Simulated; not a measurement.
**Ba2HN: optical spectrum from first principles**

What colour and refractive index does Ba2HN have at this level of theory?

Calculated with an electronic-structure code; DFT, PBE, plane-wave PAW, default files, scalar-relativistic, independent-particle optical response without local fields.

Report form: the programs' logs are mostly left out.

## 1. Set-up

Symmetry: R-3m, No. 166, trigonal system. The conventional cell has a = 4.026 Å, b = 4.026 Å, c = 20.493 Å, α = 90.00°, β = 90.00°, γ = 120.00°. Nearest to Ba lie 3 N at 2.77 Å and 3 H at 3.01 Å. Nearest to N lie 6 Ba at 2.77 Å. H has 6 Ba at 3.01 Å nearest. Farther neighbours and most contacts between anions are not listed.

## 2. Ground state and bands

First the ground state: is it a metal or has it a gap?

This step: DFT, PBE, plane-wave PAW, default files, scalar-relativistic, ground state.

Input file input.yaml:

```yaml
crystal:
  lattice:
    - [2.013, 1.1622060919, 6.831]
    - [-2.013, 1.1622060919, 6.831]
    - [0.0, -2.3244121838, 6.831]
  atoms:
    - { symbol: Ba, position: [0.75996, 0.75996, 0.75996] }
    - { symbol: Ba, position: [0.24004, 0.24004, 0.24004] }
    - { symbol: "N", position: [0.5, 0.5, 0.5] }
    - { symbol: H, position: [0.0, 0.0, 0.0] }
kpoints:
  mp_grid: { grid: [7, 7, 7] }
  band_path:
    path:
      - [[0.0, 0.0, 0.0], [0.5, 0.0, 0.0], [0.5, 0.18596441, -0.18596441]]
      - [[0.81403559, 0.5, 0.18596441], [0.5, 0.5, 0.5], [0.0, 0.0, 0.0], [0.3429822, 0.0, -0.3429822]]
      - [[0.6570178, 0.3429822, 0.0], [0.5, 0.5, 0.0], [0.6570178, 0.6570178, 0.18596441], [0.5, 0.5, 0.5]]
      - [[0.5, 0.0, 0.0], [0.81403559, 0.3429822, 0.3429822]]
    npoints: 6
scf:
  occupations: { method: fermi_dirac, width: 0.05 }
  n_extra_bands: 8
hamiltonian:
  xc: pbe
  pseudopotentials: { kind: paw }
output:
  forces: true
  stress: true
  populations: true
  write_bands: true
  write_density: true
  write_potential: true
  elf: true
  volumetric_format: npy
```

The run is started by

```
$ dft run input.yaml --threads 4 --pin off --max-ram 8192MiB --backend cpu --events-out ev --progress --plain --runs-dir out
```

Elapsed: 2.7 s, on 4 threads of Arm Neoverse V2, shared host; peak memory 0.41 GiB.

Numbers from this step:

```
free energy                  : -12300.9898 eV
Fermi energy                 : 8.382 eV
gap by band count            : 1.210 eV
electrons                    : 26
symmetry operations          : 12
pressure                     : 0.1860 GPa
volume                       : 95.89 Å³
gap on the path              : 1.083 eV
least direct gap on the path : 1.365 eV
```

There is a gap, 1.08 eV on the path, so no carriers' term is needed. The cell is left with a pressure of 0.2 GPa and forces up to 0.07 eV/Å, as it stands unrelaxed at this level.

The electronic bands at the labelled points (eV, zero at the Fermi level; v1 is the highest filled band, c1 the lowest empty one):

| point | v4 | v3 | v2 | v1 | c1 | c2 | c3 | c4 |
| --- | --- | --- | --- | --- | --- | --- | --- | --- |
| Γ | -3.53 | -2.08 | -1.25 | -1.25 | 2.55 | 2.69 | 2.98 | 2.98 |
| halfway | -3.38 | -1.43 | -1.04 | -1.00 | 1.51 | 2.11 | 2.78 | 3.52 |
| L | -3.16 | -1.34 | -0.92 | -0.59 | 0.81 | 1.95 | 2.60 | 3.77 |
| halfway | -3.04 | -1.19 | -1.02 | -0.67 | 1.25 | 1.98 | 2.15 | 3.72 |
| B1 | -3.11 | -1.05 | -0.88 | -0.74 | 1.32 | 1.65 | 2.79 | 2.99 |
| jump to B | -3.11 | -1.05 | -0.88 | -0.74 | 1.32 | 1.65 | 2.79 | 2.99 |
| halfway | -3.31 | -1.25 | -1.22 | -0.87 | 1.19 | 1.72 | 2.67 | 3.46 |
| Z | -3.60 | -1.50 | -1.23 | -1.23 | 1.10 | 2.77 | 3.11 | 3.11 |
| halfway | -3.57 | -1.82 | -1.24 | -1.24 | 1.70 | 2.81 | 3.06 | 3.06 |
| Γ | -3.53 | -2.08 | -1.25 | -1.25 | 2.55 | 2.69 | 2.98 | 2.98 |
| halfway | -3.29 | -1.29 | -1.02 | -0.96 | 1.65 | 1.79 | 2.50 | 3.39 |
| X | -3.09 | -1.07 | -0.84 | -0.80 | 1.32 | 1.72 | 2.77 | 2.97 |
| jump to Q | -3.09 | -1.07 | -0.84 | -0.80 | 1.32 | 1.72 | 2.77 | 2.97 |
| halfway | -3.09 | -1.50 | -0.84 | -0.81 | 0.80 | 1.81 | 3.19 | 3.34 |
| F | -2.98 | -1.80 | -1.01 | -0.88 | 0.50 | 1.96 | 3.40 | 4.15 |
| halfway | -3.00 | -1.78 | -1.00 | -0.85 | 0.53 | 1.92 | 3.36 | 4.16 |
| P1 | -3.04 | -1.71 | -0.99 | -0.77 | 0.59 | 1.84 | 3.25 | 4.18 |
| halfway | -3.32 | -1.43 | -1.11 | -1.08 | 1.15 | 1.94 | 2.75 | 3.90 |
| Z | -3.60 | -1.50 | -1.23 | -1.23 | 1.10 | 2.77 | 3.11 | 3.11 |
| jump to L | -3.16 | -1.34 | -0.92 | -0.59 | 0.81 | 1.95 | 2.60 | 3.77 |
| halfway | -3.12 | -1.48 | -0.94 | -0.65 | 0.76 | 1.80 | 2.89 | 4.12 |
| P | -3.04 | -1.71 | -0.99 | -0.77 | 0.59 | 1.84 | 3.25 | 4.18 |

Electrostatic potential energy in the ac plane of the conventional cell at fractional y = 0.000, with atoms of Ba and N and H within 0.2 Å of it. With pseudopotentials it is smooth inside the atoms' cores, unlike the true potential.

Ten even steps from '0' (-32 eV) to '9' (11 eV), each cell a mean:
```
68999999999997
99998877888999
99998877788999
99999999999999
45689999998754
00147899986200
12468999987532
88899999999988
99999999999999
99998877888999
99998877789999
13799999999952
35899988999974
99998777788999
99998888889999
99999999999999
78899999999887
01257899987421
00147999986300
66789999999876
99999999999999
99998877788999
99998888889999
47999999999996
```

Valence density in the ac plane of the conventional cell at fractional y = 0.000, with atoms of Ba and N and H within 0.2 Å of it. It is the smooth field of the valence electrons, not physical close to the nuclei.

Ten steps, logarithmic in the rise over the least value, from '_' (0.0 e/Å³) to '@' (2.6 e/Å³), each cell a mean:
```
**++==--::..........::--==**
......::--====++==--::::....
____..::--==++++++==--::..__
..::::::--========----::::..
####**++==--====----==++**##
**##%%##++--::::::==**%%%%##
######**==::......--++####%%
----::::....::::......::----
________..::::::::::..______
......::--==++++==--::......
++====--====++++++==----====
@@@@##++==----::----==**%%@@
@@%%##++==----------==**%%@@
==------====++++++==--------
____....::--======--::..____
________..::::::::....______
++==--::::..........::--====
##%%%%**==::....::--++##%%%%
##%%%%##++--::::::==**##%%##
****++==----======----==++**
......::--========----::....
____..::--==++++++==--::..__
::::::::----======--::::::::
##**==--::..........::--++**
```

## 3. Spectrum

The spectrum is a sum over vertical transitions between filled and empty bands at the fixed density, so many empty bands are needed.

This step: DFT, PBE, plane-wave PAW, default files, scalar-relativistic, independent-particle optical response without local fields.

input.yaml, the sections that differ from step 2:

```yaml
kpoints:
  mp_grid: { grid: [7, 7, 7] }
scf:
  occupations: { method: fixed }
output:
  optics:
    e_range: [0, 22]
    de: 0.05
    sigma: 0.1
    nscf_kmesh: { grid: [10, 10, 10] }
    bands: { spectra_wanted_up_to: 22 }
# crystal, hamiltonian: as in step 2
```

It took 50 s on 4 threads; peak memory 2.2 GiB; 3.2 min of CPU time.

Numbers from this step:

* electronic dielectric constant ε∞, mean over x, y and z (by symmetry where fewer were run): 7.240
* absorption onset, first axis (α over 10⁴ cm⁻¹, or the direct gap if that lies higher): 1.386 eV
* main peak of Im epsilon, first axis: 3.108 eV
* photocurrent from vertical transitions in a film 500 nm thick on a perfect mirror (two passes), AM1.5G, no front reflection, all carriers collected: 32.49 mA/cm²
* least direct gap on the mesh: 1.378 eV
* bands summed: 59
* spectra valid up to: 22.43 eV
* program's estimate of the k-sum error in Im epsilon: 0.17 %
* electrons in the f-sum: 23.66

The Im ε has structure finer than the step of the table below, so its rows give means over 0.5 eV, whole bins alone (the curve runs from 0 to 22 eV). Peaks (eV: height): E ∥ x or y 2.35: 7.44, 3.10: 7.67, 3.85: 6.28, 4.85: 6.94, 13.75: 3.26, 15.10: 2.73; E ∥ z 2.35: 13.9, 3.20: 7.99, 6.85: 5.86, 14.30: 3.67.

Table of Im ε by photon energy; means over each step:

| photon energy (eV) | E ∥ x or y | E ∥ z |
| --- | --- | --- |
| 0.5 | 0 | 0 |
| 1.0 | 0.00193 | 0.00358 |
| 1.5 | 1.04 | 0.720 |
| 2.0 | 3.95 | 3.57 |
| 2.5 | 6.96 | 10.8 |
| 3.0 | 6.97 | 6.65 |
| 3.5 | 5.63 | 5.30 |
| 4.0 | 5.10 | 2.77 |
| 4.5 | 5.21 | 2.74 |
| 5.0 | 6.24 | 3.61 |
| 5.5 | 4.86 | 5.07 |
| 6.0 | 4.02 | 5.22 |
| 6.5 | 3.04 | 5.17 |
| 7.0 | 3.29 | 5.27 |
| 7.5 | 3.31 | 4.37 |
| 8.0 | 2.60 | 2.50 |
| 8.5 | 1.75 | 1.18 |
| 9.0 | 1.58 | 1.23 |
| 9.5 | 2.07 | 1.58 |
| 10.0 | 1.27 | 0.927 |
| 10.5 | 0.738 | 0.392 |
| 11.0 | 0.457 | 0.362 |
| 11.5 | 0.647 | 0.448 |
| 12.0 | 0.825 | 0.514 |
| 12.5 | 0.699 | 0.649 |
| 13.0 | 0.578 | 0.580 |
| 13.5 | 2.63 | 1.66 |
| 14.0 | 2.65 | 2.76 |
| 14.5 | 1.90 | 2.92 |
| 15.0 | 2.33 | 2.16 |
| 15.5 | 2.52 | 1.83 |
| 16.0 | 2.27 | 2.68 |
| 16.5 | 2.11 | 2.32 |
| 17.0 | 1.91 | 2.19 |
| 17.5 | 1.89 | 2.43 |
| 18.0 | 1.97 | 2.04 |
| 18.5 | 2.10 | 2.23 |
| 19.0 | 2.15 | 2.46 |
| 19.5 | 1.75 | 2.01 |
| 20.0 | 1.29 | 1.37 |
| 20.5 | 1.21 | 1.01 |
| 21.0 | 1.09 | 0.874 |
| 21.5 | 1.00 | 1.07 |

Table of Re ε by photon energy:

| photon energy (eV) | E ∥ x or y | E ∥ z |
| --- | --- | --- |
| 0.0 | 7.24 | 7.25 |
| 0.5 | 7.39 | 7.41 |
| 1.0 | 8.00 | 8.01 |
| 1.5 | 9.80 | 9.32 |
| 2.0 | 10.4 | 13.0 |
| 2.5 | 7.03 | 3.19 |
| 3.0 | 5.75 | 4.41 |
| 3.5 | 4.16 | 0.815 |
| 4.0 | 2.08 | 1.75 |
| 4.5 | 3.74 | 3.59 |
| 5.0 | 1.38 | 4.19 |
| 5.5 | 1.06 | 3.84 |
| 6.0 | 0.187 | 2.73 |
| 6.5 | 0.542 | 1.21 |
| 7.0 | 0.959 | -0.00416 |
| 7.5 | -0.0626 | -1.76 |
| 8.0 | -0.140 | -1.70 |
| 8.5 | 0.0418 | -0.482 |
| 9.0 | 0.610 | 0.267 |
| 9.5 | 0.215 | 0.254 |
| 10.0 | -0.217 | -0.173 |
| 10.5 | 0.265 | 0.466 |
| 11.0 | 0.865 | 0.970 |
| 11.5 | 1.48 | 1.39 |
| 12.0 | 1.75 | 1.66 |
| 12.5 | 1.51 | 1.97 |
| 13.0 | 2.57 | 2.34 |
| 13.5 | 3.11 | 3.12 |
| 14.0 | 1.04 | 2.82 |
| 14.5 | 1.04 | 0.640 |
| 15.0 | 1.88 | 1.07 |
| 15.5 | 0.897 | 1.40 |
| 16.0 | 0.777 | 1.35 |
| 16.5 | 0.417 | 0.339 |
| 17.0 | 0.533 | 0.939 |
| 17.5 | 0.487 | 0.404 |
| 18.0 | 0.513 | 0.232 |
| 18.5 | 0.296 | 0.384 |
| 19.0 | -0.0772 | -0.281 |
| 19.5 | -0.439 | -0.676 |
| 20.0 | -0.453 | -0.877 |
| 20.5 | -0.321 | -0.602 |
| 21.0 | -0.327 | -0.460 |
| 21.5 | -0.391 | -0.552 |
| 22.0 | -0.338 | -0.646 |

Refractive index n and extinction k against photon energy:

| photon energy (eV) | n, E ∥ x or y | k, E ∥ x or y | n, E ∥ z | k, E ∥ z |
| --- | --- | --- | --- | --- |
| 0 | 2.69 | 0 | 2.69 | 0 |
| 1 | 2.83 | 0 | 2.83 | 0 |
| 2 | 3.27 | 0.546 | 3.61 | 0.254 |
| 3 | 2.72 | 1.29 | 2.45 | 1.27 |
| 4 | 1.95 | 1.32 | 1.58 | 0.863 |
| 5 | 1.97 | 1.59 | 2.23 | 0.887 |
| 6 | 1.46 | 1.39 | 2.09 | 1.28 |
| 7 | 1.48 | 1.12 | 1.58 | 1.58 |
| 8 | 1.11 | 1.17 | 0.872 | 1.57 |
| 9 | 1.03 | 0.678 | 0.858 | 0.684 |
| 10 | 0.723 | 0.860 | 0.627 | 0.753 |
| 11 | 0.960 | 0.239 | 0.999 | 0.170 |
| 12 | 1.35 | 0.278 | 1.30 | 0.182 |
| 13 | 1.61 | 0.139 | 1.54 | 0.155 |
| 14 | 1.38 | 0.931 | 1.82 | 0.714 |
| 15 | 1.59 | 0.807 | 1.34 | 0.845 |
| 16 | 1.25 | 0.887 | 1.48 | 0.915 |
| 17 | 1.12 | 0.849 | 1.29 | 0.855 |
| 18 | 1.13 | 0.869 | 1.05 | 0.935 |
| 19 | 1.04 | 1.07 | 1.07 | 1.19 |
| 20 | 0.668 | 0.948 | 0.602 | 1.11 |
| 21 | 0.628 | 0.849 | 0.491 | 0.838 |
| 22 | 0.518 | 0.779 | 0.306 | 0.860 |

Values under 1 per cm are given as 1. Absorption coefficient against photon energy:

| photon energy (eV) | E ∥ x or y (1/cm) | E ∥ z (1/cm) |
| --- | --- | --- |
| 0.000 | 1 | 1 |
| 0.500 | 1 | 1 |
| 1.000 | 1 | 1 |
| 1.500 | 23510 | 22573 |
| 2.000 | 1.1e5 | 51462 |
| 2.500 | 3.0e5 | 5.3e5 |
| 3.000 | 3.9e5 | 3.9e5 |
| 3.500 | 4.2e5 | 5.2e5 |
| 4.000 | 5.3e5 | 3.5e5 |
| 4.500 | 5.4e5 | 3.2e5 |
| 5.000 | 8.0e5 | 4.5e5 |
| 5.500 | 7.6e5 | 6.7e5 |
| 6.000 | 8.5e5 | 7.8e5 |
| 6.500 | 7.3e5 | 9.1e5 |
| 7.000 | 7.9e5 | 1.1e6 |
| 7.500 | 1.0e6 | 1.4e6 |
| 8.000 | 9.5e5 | 1.3e6 |
| 8.500 | 7.5e5 | 7.9e5 |
| 9.000 | 6.2e5 | 6.2e5 |
| 9.500 | 9.5e5 | 8.5e5 |
| 10.000 | 8.7e5 | 7.6e5 |
| 10.500 | 6.0e5 | 2.7e5 |
| 11.000 | 2.7e5 | 1.9e5 |
| 11.500 | 3.3e5 | 2.1e5 |
| 12.000 | 3.4e5 | 2.2e5 |
| 12.500 | 3.2e5 | 2.9e5 |
| 13.000 | 1.8e5 | 2.0e5 |
| 13.500 | 1.0e6 | 6.4e5 |
| 14.000 | 1.3e6 | 1.0e6 |
| 14.500 | 1.2e6 | 1.6e6 |
| 15.000 | 1.2e6 | 1.3e6 |
| 15.500 | 1.5e6 | 9.6e5 |
| 16.000 | 1.4e6 | 1.5e6 |
| 16.500 | 1.5e6 | 1.6e6 |
| 17.000 | 1.5e6 | 1.5e6 |
| 17.500 | 1.5e6 | 1.8e6 |
| 18.000 | 1.6e6 | 1.7e6 |
| 18.500 | 1.8e6 | 1.8e6 |
| 19.000 | 2.1e6 | 2.3e6 |
| 19.500 | 2.1e6 | 2.3e6 |
| 20.000 | 1.9e6 | 2.3e6 |
| 20.500 | 1.8e6 | 2.0e6 |
| 21.000 | 1.8e6 | 1.8e6 |
| 21.500 | 1.9e6 | 2.1e6 |
| 22.000 | 1.7e6 | 1.9e6 |

The reflectivity at normal incidence has structure finer than the step of the table below, so its rows give means over 1 eV, whole bins alone (the curve runs from 0 to 22 eV). Peaks (eV: height): E ∥ x or y 2.2: 32.8, 4.9: 31.0, 7.5: 25.9, 10.0: 22.0, 13.8: 17.6, 19.8: 28.6, 21.9: 31.9; E ∥ z 2.4: 42.1, 3.3: 33.9, 8.2: 46.6, 10.0: 21.9, 14.4: 20.3, 16.4: 19.3, 20.0: 36.7.

The reflectivity at normal incidence by photon energy; means over each step:

| photon energy (eV) | E ∥ x or y (%) | E ∥ z (%) |
| --- | --- | --- |
| 1 | 23.3 | 23.3 |
| 2 | 29.8 | 33.8 |
| 3 | 28.6 | 30.9 |
| 4 | 24.3 | 17.1 |
| 5 | 28.3 | 19.5 |
| 6 | 25.6 | 25.8 |
| 7 | 20.6 | 30.9 |
| 8 | 23.5 | 39.9 |
| 9 | 13.4 | 15.5 |
| 10 | 16.3 | 16.3 |
| 11 | 2.97 | 1.28 |
| 12 | 3.43 | 2.52 |
| 13 | 7.18 | 6.18 |
| 14 | 14.8 | 15.3 |
| 15 | 12.5 | 13.0 |
| 16 | 15.7 | 14.9 |
| 17 | 14.6 | 15.1 |
| 18 | 15.0 | 17.6 |
| 19 | 21.7 | 23.8 |
| 20 | 26.4 | 34.7 |
| 21 | 25.0 | 28.8 |

From ε follow the optical constants at some laser and lamp lines:

| wavelength (nm) | n xy | k xy | R (%) xy | 1/α xy | n z | k z | R (%) z | 1/α z |
| --- | --- | --- | --- | --- | --- | --- | --- | --- |
| 1550 | 2.77 | 0.000 | 22.0 | over 1 mm | 2.77 | 0.000 | 22.1 | over 1 mm |
| 1064 | 2.90 | 0.000 | 23.8 | 257 µm | 2.91 | 0.001 | 23.8 | 129 µm |
| 800 | 3.16 | 0.192 | 27.1 | 331 nm | 3.07 | 0.147 | 25.9 | 432 nm |
| 532 | 3.19 | 1.159 | 32.5 | 37 nm | 3.69 | 1.863 | 42.1 | 23 nm |
| 450 | 2.76 | 1.176 | 28.9 | 30 nm | 2.23 | 1.405 | 28.1 | 25 nm |
| 365 | 2.28 | 1.153 | 24.6 | 25 nm | 1.84 | 1.630 | 31.4 | 18 nm |
| 248 | 1.98 | 1.587 | 30.5 | 12 nm | 2.23 | 0.886 | 20.5 | 22 nm |

Rows near the edge hang on the gap, which this functional as a rule makes too small, and phonon-assisted absorption is left out.

In reflection the computed colour is faintly green: x = 0.313, y = 0.351, luminous reflectivity 34 %.

The f-sum over the summed bands holds 23.7 of the cell's 26 electrons outside the frozen cores, 16 of which lie in bands more than 12 eV below the Fermi level, whose transitions come at higher energies. Up to 22 eV the strength has a mean oscillator energy of 7.0 eV, well above the main peak, so higher transitions carry much of it.

## 4. Static response with local fields

A static field by perturbation theory: the induced potential is included, and the Born charges come with it.

This step: DFT, PBE, plane-wave PAW, default files, scalar-relativistic, static field response by perturbation theory with local fields.

input.yaml, as its differences from that of step 3:

```diff
@@ -17,8 +17,2 @@
   pseudopotentials: { kind: paw }
-output:
-  optics:
-    e_range: [0, 22]
-    de: 0.05
-    sigma: 0.1
-    nscf_kmesh: { grid: [10, 10, 10] }
-    bands: { spectra_wanted_up_to: 22 }
+dielectric: {}
```

The job ended after 40 s (4 threads; peak memory 1.2 GiB; 2.5 min of CPU time).

This step gave:

```
electronic dielectric constant ε∞, mean over x, y and z (by symmetry where fewer were run) : 6.730
```

ε∞ with local fields:

```
6.96 0.00 0.00
0.00 6.96 0.00
0.00 0.00 6.28
```

Diagonal elements. Born, by row:

| atom | Z*xx (e) | Z*yy (e) | Z*zz (e) |
| --- | --- | --- | --- |
| Ba1 | 2.748 | 2.748 | 2.065 |
| Ba2 | 2.748 | 2.748 | 2.065 |
| N3 | -4.16 | -4.16 | -2.523 |
| H4 | -1.336 | -1.336 | -1.608 |

Mean Born charges are Ba +2.52, N -3.61 and H -1.43, against formal valences of +2, -3 and -1. They are far from isotropic: N has -4.16, -4.16 and -2.52 along x, y and z.

## 5. Summary of results

| Item | Value |
| --- | --- |
| gap on the path | 1.08 eV |
| least direct gap on the path | 1.36 eV |
| electronic dielectric constant ε∞, mean over x, y and z (by symmetry where fewer were run) (independent particles) | 7.24 |
| absorption onset, first axis (α over 10⁴ cm⁻¹, or the direct gap if that lies higher) | 1.39 eV |
| main peak of Im epsilon, first axis | 3.11 eV |
| photocurrent from vertical transitions in a film 500 nm thick on a perfect mirror (two passes), AM1.5G, no front reflection, all carriers collected | 32.5 mA/cm² |
| electronic dielectric constant ε∞, mean over x, y and z (by symmetry where fewer were run) (static response with local fields) | 6.73 |

What this shows: At this level (PBE, independent particles) Ba2HN has a mean ε∞ = 7.24 (6.73 with local fields) and n = 2.77 at 1550 nm (E ∥ x); absorption sets in near 1.4 eV, and Im ε peaks at 3.1 eV (E ∥ x). The gap is indirect (1.08 eV), so absorption without phonons can begin only at the direct gap of 1.36 eV. Absorption passes 10⁴ cm⁻¹ from the direct gap on, 1.38 eV, in the infrared, so it absorbs across the visible. Distinct maxima of Im ε, read by a parabola through the highest points, lie at 2.35 eV (7.4), 3.11 eV (7.7), 3.84 eV (6.3) and 4.83 eV (7.0) for E ∥ x or y. The static values by axis are 7.24 (xy), 7.25 (z). The f-sum over the summed bands holds 23.7 of the cell's 26 electrons outside the frozen cores, 16 of which lie in bands more than 12 eV below the Fermi level, whose transitions come at higher energies. Up to 22 eV the strength has a mean oscillator energy of 7.0 eV, well above the main peak, so higher transitions carry much of it. In reflection the computed colour is faintly green: x = 0.313, y = 0.351, luminous reflectivity 34 %. With local fields and the functional's kernel the static response is 6.73 against 7.24 for independent particles (-7 %). In the base spectrum excitons and phonon-assisted transitions are missing, and so are local fields; PBE gaps are as a rule too small, which pulls the onset down and ε∞ up. In the base run ε includes the program's bounded estimate of what the bands above those summed add. Spin-orbit coupling is left out although heavy atoms are present.

[Logs are printed without paths, hosts, clocks, repeated set-up lines and the standing remarks that a program may print on its own settings, such as how far it seeks lower states.]

[Hosts, paths, dates, database ids (printed as entryN), source tags and the programs' standing remarks are cut or masked in the printed files.]
